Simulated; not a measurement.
**Glassy ZnIn2Ga2O7 (180 atoms): cost and accuracy of settings**

The cell holds 180 atoms: 30 Ga, 30 In, 105 O and 15 Zn. Cell: a = 13.276 Å, b = 13.276 Å, c = 13.276 Å, α = 90.0°, β = 90.0°, γ = 90.0°. 180 atoms (30 Fe, 30 Sc, 105 O, 15 Zn) placed at random at 4.03 g/cm^3, melted at 4500 K for 20 ps at fixed volume with the Morse and Coulomb pair potential with partial charges (Pedone, Malavasi, Menziani, Cormack and Segre, J. Phys. Chem. B 110, 11780 (2006)). Quenched from 4500 K to 300 K at 20 K/ps and fixed volume, held 5 ps. Then Fe was replaced by Ga, Sc was replaced by In (the potential has no terms for the new elements, so the cell is a start for a DFT relaxation).

- method: Kohn-Sham DFT, PBE, PAW (set soft_2), plane waves (and 3 further levels or steps)
- program: unnamed code
- settings of one run: cutoff 420 eV, 1×1×1 k-mesh, Fermi-Dirac occupations, smearing width 0.05 eV, threads 8, repeats 1×1×1
- cost: 7 runs, 8.2 min in all on 8 threads of Intel Xeon Platinum 8488C (Sapphire Rapids), shared host (the runs of this entry)
- notes: One k-point samples the zone, so gaps and level spacings can miss the band edges. At 180 atoms the run with support functions low takes roughly 2.9 times the time of plane waves (whose run also made extra analyses, so the like-for-like ratio is larger), in 14 SCF cycles against 11. The highest filled and lowest empty levels differ by 0.553 eV (at Γ alone); a semilocal functional tends to put such gaps too low. In a disordered cell it changes from sample to sample, and tail or defect levels can set it. The pressure of a single frame lacks the kinetic term. Only the Γ point is sampled, in a cell whose shortest periodic width is 13 Å.
- free energy per atom: -2171.0646 eV/atom
- pressure: -0.4413 GPa
- r.m.s. force component: 0.7392 eV/Å
- spacing of highest filled and lowest empty level: 0.5527 eV
- wall time of the 7 DFT runs: 8.2 min

Tightening the reference moves its forces by 0.15 % with a cutoff of 500 eV and 7.0e-4 % with the preset high at the same cutoff, within the tolerance. No finished run tests a denser k-mesh on its own, so convergence there is open. Of the other numerical variants, support functions low (0.18 %) stays within 1 % of the reference; cutoff 350 eV (1.6 %) lies over 1 %. Among the changes of functional, dispersion, potentials or spin set against this reference, functional BLYP moves the forces most, by 52 meV/Å r.m.s. (7.1 %).

[Hosts, paths, dates, database ids (printed as entryN), source tags and the programs' standing remarks are cut or masked in the printed files.]
